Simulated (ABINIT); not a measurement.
## Te2W (P6_3/mmc): changed settings of a GW run in ABINIT

What do changed inputs do to GW on Te2W (P6_3/mmc)?

Method: PBEsol and many-body steps on it, plane waves, in ABINIT 10.8.3.

Most raw output is cut from this account.

### 1. Starting point

The structure is hexagonal, space group P6_3/mmc (No. 194). The conventional cell has a = 3.562 Å, b = 3.562 Å, c = 14.847 Å, α = 90.00°, β = 90.00°, γ = 120.00°. Nearest to Te lie 3 W at 2.73 Å. Nearest to W lie 6 Te at 2.73 Å. Farther neighbours and most contacts between anions are not listed.

The cell and positions are those that the Materials Project relaxed with its own functionals (PBE, PBE+U or r2SCAN), kept fixed. Spin-orbit coupling is left out unless a step names it.

### 2. Screening, 3×3×1 mesh, 272 bands, screening to 152.4 eV

This step: ABINIT 10.8.3; RPA screening on PBEsol, plane waves, norm-conserving pseudopotentials.

The RPA dielectric matrix is built and inverted for each q.

run.abi

```
acell 3*1.0 Angstrom
rprim 
  3.561546647824 -0.000000000006 0.000000000000
  -1.780773323907 3.084389873782 0.000000000000
  0.000000000000 0.000000000000 14.847225700000
ntypat 2
znucl 52 74
natom 6
typat 1 1 1 1 2 2
xred 
  0.333333333333 0.666666666667 0.870815100000
  0.666666666667 0.333333333333 0.129184900000
  0.666666666667 0.333333333333 0.370815100000
  0.333333333333 0.666666666667 0.629184900000
  0.333333333333 0.666666666667 0.250000000000
  0.666666666667 0.333333333333 0.750000000000
pp_dirpath "pseudos"
pseudos "Te.upf, W.upf"
ecut 34
ngkpt 3 3 1
nshiftk 1
shiftk 0 0 0
kptopt 1
chksymbreak 0
istwfk *1
occopt 1
irdwfk 1
optdriver 3
nband 272
ecuteps 5.6
inclvkb 2
awtr 1
symchi 1
indata_prefix "in"
outdata_prefix "out"
tmpdata_prefix "tmp"
```

Command:

```sh
OMP_NUM_THREADS=1 mpirun -n 8 abinit run.abi > log
```

The job ended after 2.3 min (8 MPI ranks of Intel Xeon Platinum 8488C (Sapphire Rapids), shared host; peak memory 3.8 GiB).

This step gave:

```yaml
eps_infinity_with_local_fields_on_this_mesh_along_the_program_s_q_direction: 27.54
the_same_without_local_fields: 32.07
plasma_frequency: 27.89 eV
plane_waves_in_the_screening_matrix: 713
```

Local fields lower ε∞ by 14 %. On a Γ-centred mesh this coarse the value itself is usually too large, while a short band sum pulls it down.

### 3. Base

The self-energy is evaluated for the states that the input lists, and the levels follow from it, in one-shot runs by the linearised quasiparticle equation.

This step: G0W0 on PBEsol, plane waves, norm-conserving pseudopotentials.

run.abi, as its differences from that of step 2:

```diff
@@ -27,8 +27,17 @@
 irdwfk 1
-optdriver 3
+optdriver 4
 nband 272
+gwcalctyp 0
+ecutsigx 34
+symsigma 1
+nkptgw 2
+kptgw 
+  0.3333333333 0.3333333333 0.0000000000
+  0.0000000000 0.0000000000 0.0000000000
+bdgw 
+  45 48
+  45 48
 ecuteps 5.6
-inclvkb 2
-awtr 1
-symchi 1
+irdscr 1
+ppmodel 1
 indata_prefix "in"
```

The job ended after 32 s (8 MPI ranks; peak memory 2.8 GiB).

This step gave:

```
G0W0 gap on the points computed              : 1.531 eV
starting gap on the mesh                     : 0.9396 eV
k of the valence top                         : 0.3333, 0.3333, 0
k of the conduction bottom                   : 0.3333, 0.3333, 0
Z at the valence top                         : 0.774
Z at the conduction bottom                   : 0.769
least direct G0W0 gap on the computed points : 1.531 eV
```

The gap on the mesh goes from 0.94 eV to 1.53 eV, a correction of +0.59 eV.

### 4. Coulomb singularity

run.abi, as its differences from that of step 3:

```diff
@@ -42,2 +42,3 @@
 ppmodel 1
+gw_icutcoul 3
 indata_prefix "in"
```

The job ended after 40 s (8 MPI ranks; peak memory 2.8 GiB).

This step gave:

| Quantity | Value |
| --- | --- |
| G0W0 gap on the points computed | 1.522 eV |
| starting gap on the mesh | 0.9396 eV |
| k of the valence top | 0.3333, 0.3333, 0 |
| k of the conduction bottom | 0.3333, 0.3333, 0 |
| Z at the valence top | 0.781 |
| Z at the conduction bottom | 0.777 |
| least direct G0W0 gap on the computed points | 1.522 eV |

Against G0W0 in ABINIT (3×3×1 mesh, 272 bands, screening to 152.4 eV, Godby-Needs plasmon pole), the gap moves by −0.009 eV.

### 5. The runs together

Times are wall times on 8 MPI ranks of Intel Xeon Platinum 8488C (Sapphire Rapids), shared host, good to a factor of about two. A run's time includes the screening step that it read.

```tsv
run	mesh	bands	screening cutoff (eV)	DFT gap (eV)	gap on the mesh (eV)	direct (eV)	ε∞ used	time
base	3×3×1	272	152.4	0.940	1.531	1.531	27.54	2.8 min
Coulomb singularity	3×3×1	272	152.4	0.940	1.522	1.522	27.54	2.9 min
```

### 6. Outcome

```
base                : 1.531 eV
Coulomb singularity : 1.522 eV
known limits        : not at the basis limit; exchange with frozen shells missing; mesh may overstate the screening; no spin-orbit coupling; coarse k mesh
```

Coulomb singularity: −0.009 eV against base (keys changed: gw_icutcoul). Bands and cutoff are finite, so the gap is not at the basis limit. The miss can reach some tenths of an eV and take either sign; the mesh is an error of its own. In the G0W0 runs levels were corrected at 2 k points alone, so a gap called «on the mesh» is the least over those, and an edge elsewhere would be missed. The 3×3×1 mesh is coarse for this cell, which bears on the long-range parts of exchange and screening. The norm-conserving file of at least one element keeps a d shell over frozen s and p shells of the same row. Exchange with those shells is missing from the self-energy, an error of 0.3 to 0.9 eV in cases checked, whose sign depends on which edge lies on those atoms. The RPA ε∞ on this mesh reaches over 25; with a narrow direct gap a coarse mesh can overstate it, and the correction is then too small. The many-body steps are scalar-relativistic: spin-orbit coupling is not in them.

[Paths, hosts, dates, memory and timing lines, banners, echoed tables and standing remarks are left out of the program output.]

[Logs are printed without paths, hosts, clocks, repeated set-up lines and the standing remarks that a program may print on its own settings, such as how far it seeks lower states.]

[Runs of the session that timed out or met a known fault of the program may be left out.]

[Hosts, paths, dates, database ids (printed as entryN), source tags and the programs' standing remarks are cut or masked in the printed files.]

[G0W0 gaps are taken among the corrected bands and points alone; a level outside them can change the order at an edge.]

[Where the unnamed code stands beside ABINIT at settings called matched, ABINIT's density can come from a denser mesh and the files from another edition; pairs whose starting gaps differed by over 0.03 eV were left out, so agreement reads better than it is.]
